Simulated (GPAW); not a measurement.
# Energy-loss spectra of Mg2NCl at finite momentum

What would EELS show for Mg2NCl at finite q?

Calculated with GPAW 26.7.0; DFT, PBE, plane-wave PAW (GPAW data sets), scalar-relativistic, RPA, finite momentum transfer.

## (1) Starting point

It takes space group R-3m (No. 166, trigonal). The conventional cell has a = 3.321 Å, b = 3.321 Å, c = 18.009 Å, α = 90.00°, β = 90.00°, γ = 120.00°. Cl has 6 Mg at 2.76 Å nearest. Nearest to Mg lie 3 N at 2.17 Å and 3 Cl at 2.76 Å and 3 Mg at 2.79 Å. Nearest to N lie 6 Mg at 2.17 Å. Farther neighbours and most contacts between anions are not listed.

Structure file:

```cif
data_structure
_symmetry_space_group_name_H-M 'R-3m:H'
_symmetry_Int_Tables_number 166
_cell_length_a 3.3213
_cell_length_b 3.3213
_cell_length_c 18.0089
_cell_angle_alpha 90.000
_cell_angle_beta 90.000
_cell_angle_gamma 120.000
_cell_volume 172.05
loop_
_atom_site_label
_atom_site_type_symbol
_atom_site_symmetry_multiplicity
_atom_site_Wyckoff_symbol
_atom_site_fract_x
_atom_site_fract_y
_atom_site_fract_z
_atom_site_occupancy
Cl1 Cl 3 a 0.00000 0.00000 0.00000 1
Mg1 Mg 6 c 0.00000 0.00000 0.77719 1
N1 N 3 b 0.66667 0.33333 0.83333 1
```

## (2) Ground state

First the ground state: is it a metal or has it a gap?

This step: DFT, PBE, plane-wave PAW (GPAW data sets), scalar-relativistic, ground state (GPAW 26.7.0).

File gs.py:

```python
from ase import Atoms
from ase.dft.bandgap import bandgap
from gpaw import GPAW, PW, FermiDirac

atoms = Atoms(['Cl', 'Mg', 'Mg', 'N'],
              cell=[[1.660666616095, 0.958786317820, 6.002977000003],
                    [-1.660666616095, 0.958786317820, 6.002977000003],
                    [0.000000000000, -1.917572635690, 6.002976999995]],
              scaled_positions=[[0.000000000000, 0.000000000000, 0.000000000000],
                                [0.777185000000, 0.777185000000, 0.777185000000],
                                [0.222815000000, 0.222815000000, 0.222815000000],
                                [0.500000000000, 0.500000000000, 0.500000000000]],
              pbc=[True, True, True])
atoms.calc = GPAW(mode=PW(450), xc='PBE', kpts={'size': (8, 8, 8), 'gamma': True},
                  occupations=FermiDirac(0.05), maxiter=150, txt='gs.txt')
print('energy (eV)', atoms.get_potential_energy())
print('Fermi level (eV)', atoms.calc.get_fermi_level())
print('valence electrons', atoms.calc.get_number_of_electrons())
print('gap (eV)', bandgap(atoms.calc, output=None)[0])
print('direct gap (eV)', bandgap(atoms.calc, direct=True, output=None)[0])
atoms.calc.write('gs.gpw')
```

Started as:

```
$ OMP_NUM_THREADS=1 python gs.py
```

Numbers of over 12 decimals in the logs are rounded to 6 here.

The program printed:

```text
__  _  _
 | _ |_)|_||  |
 |__||  | ||/\| - 26.7.0

Versions:
  Python: 3.12.14
  ASE:    3.29.0
  Numpy:  2.5.5
  Scipy:  1.18.1
  Libxc:  7.0.0

Input parameters:
  mode=PW(ecut=450.000000),
  kpts=MonkhorstPack(size=(8, 8, 8), gamma=True),
  maxiter=150,
  occupations=Occupations(name='fermi-dirac', width=0.05, fixmagmom=False),
  xc=XC(name='PBE')

Diagonalizing LCAO Hamiltonian
Converting LCAO to pw mode

       Mg
[...]
|         22 |        15.413 |     0.000 |
|         23 |        17.073 |     0.000 |

Gap: 2.162 eV
Transition (v -> c):
  (s=0, k=5, n=15, [0.12, 0.12, 0.12]) -> (s=0, k=0, n=16, [0.00, 0.00, 0.00])
Direct/indirect transitions are different
Direct gap: 2.169 eV
Transition at: (s=0, k=0, n=15, [0.00, 0.00, 0.00])

--- standard output ---
energy (eV) -16.942780
Fermi level (eV) 6.293616
valence electrons 32.0
gap (eV) 2.162270
direct gap (eV) 2.169102
[key lines of the parts left out:]
Converged in 10 steps
Free energy:     -16.942780
dipole moment: (-0.000000, 0.000000, -67.463516)  # |e|*Ang
```

Wall time 37 s (1 thread of Intel Xeon 6975P-C (Granite Rapids), shared host); peak memory 0.23 GiB.

Numbers from this step:

```
energy                 : -16.94 eV
Fermi energy           : 6.294 eV
gap on the k-mesh      : 2.162 eV
direct gap on the mesh : 2.169 eV
electrons              : 32
```

There is a gap, 2.16 eV on this mesh (points off the mesh can give less).

## (3) Bands for the response

At the fixed density, many empty bands are solved on the mesh of the response, since the spectrum sums over them.

This step: DFT, PBE, plane-wave PAW (GPAW data sets), scalar-relativistic, bands at fixed density (GPAW 26.7.0).

File nscf.py:

```python
from ase.dft.bandgap import bandgap
from gpaw import GPAW, FermiDirac

calc = GPAW('gs.gpw').fixed_density(kpts={'size': (10, 10, 10), 'gamma': True}, nbands=51, convergence={'bands': 45},
                                    occupations=FermiDirac(0.001), txt='nscf.txt')
print('gap (eV)', bandgap(calc, output=None)[0])
print('direct gap (eV)', bandgap(calc, direct=True, output=None)[0])
print('top band over the Fermi level (eV)', min(calc.get_eigenvalues(kpt=k)[44] for k in range(len(calc.get_ibz_k_points()))) - calc.get_fermi_level())
calc.write('full.gpw', mode='all')
```

Started as:

```
$ OMP_NUM_THREADS=1 python nscf.py
```

The program printed:

```text
Diagonalizing LCAO Hamiltonian
Converting LCAO to pw mode
convergence criteria:
- Maximum integral of absolute [eigenst]ate change: 4e-08 eV^2 / valence electron
maximum number of iterations: 150

SCF iterations
|iter     |      energy | eigst |  dens |
|iter:   1||             | +3.34 |       |
|iter:   2||             | +2.30 |       |
|iter:   3||             | +1.46 |       |
[...]
|iter:  11||             | -6.12 |       |
|iter:  12||             | -7.01 |       |
|iter:  13||             | -7.53c|       |
SCF steps: 13
  __  _  _
 | _ |_)|_||  |
 |__||  | ||/\| - 26.7.0

Versions:
  Python: 3.12.14
  ASE:    3.29.0
  Numpy:  2.5.5
  Scipy:  1.18.1
  Libxc:  7.0.0

Input parameters:
  mode=PW(ecut=450.000000),
  convergence={'bands': 45},
  gpts=array([32, 32, 32]),
  kpts=MonkhorstPack(size=(10, 10, 10), gamma=True),
  maxiter=150,
  nbands=51,
  occupations=Occupations(name='fermi-dirac', width=0.001, fixmagmom=False),
  parallel={},
  xc=XC(name='PBE')

--- standard output ---
gap (eV) 2.161000
direct gap (eV) 2.169102
top band over the Fermi level (eV) 27.285532
```

The job ended after 2.3 min (1 thread; peak memory 0.36 GiB).

This step gave:

```
gap on the k-mesh : 2.161 eV
```

## (4) Loss at finite momentum

The inverse dielectric function at finite momentum is what electrons and inelastic X-rays measure.

This step: DFT, PBE, plane-wave PAW (GPAW data sets), scalar-relativistic, RPA, finite momentum transfer (GPAW 26.7.0).

File eels.py:

```python
import numpy as np
from gpaw.response.df import DielectricFunction

df = DielectricFunction('full.gpw', frequencies={'type': 'nonlinear', 'domega0': 0.03, 'omega2': 8},
                        ecut=50,
                        eta=0.15,
                        nbands=45,
                        txt='df.txt')
for i, q_c in enumerate([[0.0000000000, 0.1000000000, 0.0000000000], [0.0000000000, 0.2000000000, 0.0000000000], [0.0000000000, 0.3000000000, 0.0000000000], [0.0000000000, 0.5000000000, 0.0000000000], [0.0000000000, 0.8000000000, 0.0000000000], [0.0000000000, 1.0000000000, 0.0000000000]]):
    df.get_eels_spectrum(xc='RPA', q_c=np.array(q_c), filename=f'eels_{i}.csv')
```

Started as:

```
$ OMP_NUM_THREADS=1 python eels.py
```

The program printed:

```text
Using integrator: PointIntegrator
NonLinearFrequencyDescriptor(from 0.000 to 106.549 eV, 546 points)
Nonperiodic BCs:  [False False False]
Using integrator: PointIntegrator
NonLinearFrequencyDescriptor(from 0.000 to 106.549 eV, 546 points)
Nonperiodic BCs:  [False False False]

Calculating chi0 body with:
    Ground state adapter containing:
    Number of spins: 1
    Number of kpoints: 1000
    Number of irreducible kpoints: 116
    Number of completely occupied states: 16
    Number of partially occupied states: 16

    Linear response parametrization:
    q_c: [0.0, 0.1, 0.0]
    Number of frequency points: 546
    Planewave cutoff: 50.0
    Number of bands: 45
    Number of planewaves: 42
    Broadening (eta): 0.15

Integrating chi0 body.

Symmetries of q_c:
    Direct symmetries (Uq -> q): 2
    Indirect symmetries (TUq -> q): 0
In total 2 allowed symmetries.

550 groups of equivalent kpoints. 45.000000% reduction.

Integral kind: spectral function
```

Run time: 5.6 min. Hardware: 1 thread; peak memory 0.32 GiB.

Numbers from this step:

- centre of weight of the strongest loss peak in the window: 19.20 eV

The loss function −Im 1/ε(q,E) has structure finer than the step of the table below, so its rows give means over 2 eV, whole bins alone (the curve runs from 0 to 27.1 eV). Peaks (eV: height): q = 0.22 Å⁻¹ 19.4: 1.97; q = 0.44 Å⁻¹ 19.8: 1.78; q = 0.66 Å⁻¹ 19.4: 1.52; q = 1.11 Å⁻¹ 25.4: 0.970.

The momentum lies along (-0.86, 0.49, 0.16); shown as far as the bands summed reach, 27 eV; sum at mesh points, not converged in k. The loss function −Im 1/ε(q,E) by energy loss; means over each step:

```tsv
energy loss (eV)	q = 0.22 Å⁻¹	q = 0.44 Å⁻¹	q = 0.66 Å⁻¹	q = 1.11 Å⁻¹	q = 1.77 Å⁻¹
2	0.00843	0.00319	0.00218	0.00153	0.00106
4	0.0438	0.0330	0.0196	0.00906	0.00627
6	0.133	0.117	0.0995	0.0605	0.0419
8	0.177	0.164	0.144	0.132	0.0936
10	0.238	0.238	0.250	0.223	0.159
12	0.370	0.339	0.299	0.274	0.239
14	0.477	0.487	0.479	0.428	0.303
16	0.934	0.866	0.778	0.550	0.292
18	1.62	1.45	1.20	0.730	0.339
20	1.77	1.60	1.34	0.708	0.364
22	1.01	1.00	0.970	0.747	0.369
24	0.903	0.938	0.952	0.869	0.490
26	0.785	0.813	0.875	0.952	0.561
```

## (5) Results

```yaml
centre_of_weight_of_the_strongest_loss_peak_in_the_window: 19.2 eV
```

What this shows: At q = 0.22 Å⁻¹ the loss function has distinct maxima near 19.5 eV and 24.1 eV. Heights and fine structure depend on the k-mesh and the broadening typed. The window ends at 27 eV, and stronger loss can lie above it. Excitons are missing, and the PBE gap shifts the onset of loss.

[Machine, clock and banner lines and Python warnings are left out of the logs.]

[Logs are printed without paths, hosts, clocks, repeated set-up lines and the standing remarks that a program may print on its own settings, such as how far it seeks lower states.]

[Hosts, paths, dates, database ids (printed as entryN), source tags and the programs' standing remarks are cut or masked in the printed files.]
